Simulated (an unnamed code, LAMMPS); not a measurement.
## Amorphous Hg19Zn14Se13S20 (66 atoms): a reference run and its variants

Density of this cell: 6.57 g/cm³. The cell holds 66 atoms: 19 Hg, 14 Zn, 13 Se and 20 S. Cell: a = 11.733 Å, b = 11.733 Å, c = 11.733 Å, α = 90.0°, β = 90.0°, γ = 90.0°. 66 atoms (19 Hg, 14 Zn, 13 Se, 20 S) placed at random at 6.57 g/cm³, melted at 2500 K for 10 ps at fixed volume with the Stillinger-Weber II-VI potential (Zhou et al., Phys. Rev. B 88, 085309 (2013)). Quenched from 2500 K to 100 K at 25 K/ps and fixed volume, held 5 ps.

Geometry: as built.

Reference run: Kohn-Sham DFT, PBE, PAW (set soft_2), plane waves (unnamed code), cutoff 420 eV, Γ point, gaussian smearing of 0.05 eV.

| Property | Result |
| --- | --- |
| r.m.s. force component | 0.3464 eV/Å |
| pressure | 0.6944 GPa |
| gap (highest filled to lowest empty level) | 0.0988 eV |
| SCF cycles | 13 |
| time | 41 s on 4 threads of Arm Neoverse V2, shared host |

In doubt: the hybrid run may have settled on a false gap or state (in some of the runs), so the values of those runs are not to be relied on; a hybrid run on one k-point (in some of the runs), which bears on gaps, levels and energies.

Q: Estimate how much each variant changes the results, and its time and memory.
- functional HSE06
- functional r2SCAN (500 eV)
- functional LDA
- functional PBE0
- functional PBEsol
- hamiltonian.dispersion = "d3bj" and scf.initial_density.chi_scale = 0.0

Each row is set against the plane-wave reference (Kohn-Sham DFT, PBE, PAW (set soft_2), plane waves; r.m.s. force component 0.346 eV/Å). Times are for 4 threads of Arm Neoverse V2, shared host. The reference's time includes grids, which some other runs skip.

| run | Δ force, r.m.s. (meV/Å) | share of r.m.s. force (%) | Δ pressure (GPa) | cycles | time | host memory (GiB) |
| --- | --- | --- | --- | --- | --- | --- |
| reference | - | - | - | 13 | 41 s | 2.5 |
| functional HSE06 | 133 | 38.4 | -1.52 | 62 | 20 min | 6.0 |
| functional r2SCAN (500 eV) | 67.4 | 19.4 | -1.78 | 13 | 94 s | 5.0 |
| functional LDA | 82.3 | 23.7 | -5.20 | 13 | 38 s | 2.4 |
| functional PBE0 | 148 | 42.8 | -1.68 | 84 | 28 min | 6.0 |
| functional PBEsol | 48.9 | 14.1 | -3.23 | 13 | 38 s | 2.5 |
| hamiltonian.dispersion = "d3bj" and scf.initial_density.chi_scale = 0.0 | 8.16 | 2.35 | -2.22 | 15 | 42 s | 2.5 |

Among the changes of functional, dispersion, potentials or spin set against this reference that can be judged, functional LDA moves the forces most, by 82 meV/Å r.m.s. (24 %). Left aside, for changing more than the model or being in doubt: functional HSE06 (133 meV/Å), functional PBE0 (148 meV/Å) and hamiltonian.dispersion = "d3bj" and scf.initial_density.chi_scale = 0.0 (8.2 meV/Å). 

[Hosts, paths, dates, database ids (printed as entryN), source tags and the programs' standing remarks are cut or masked in the printed files.]
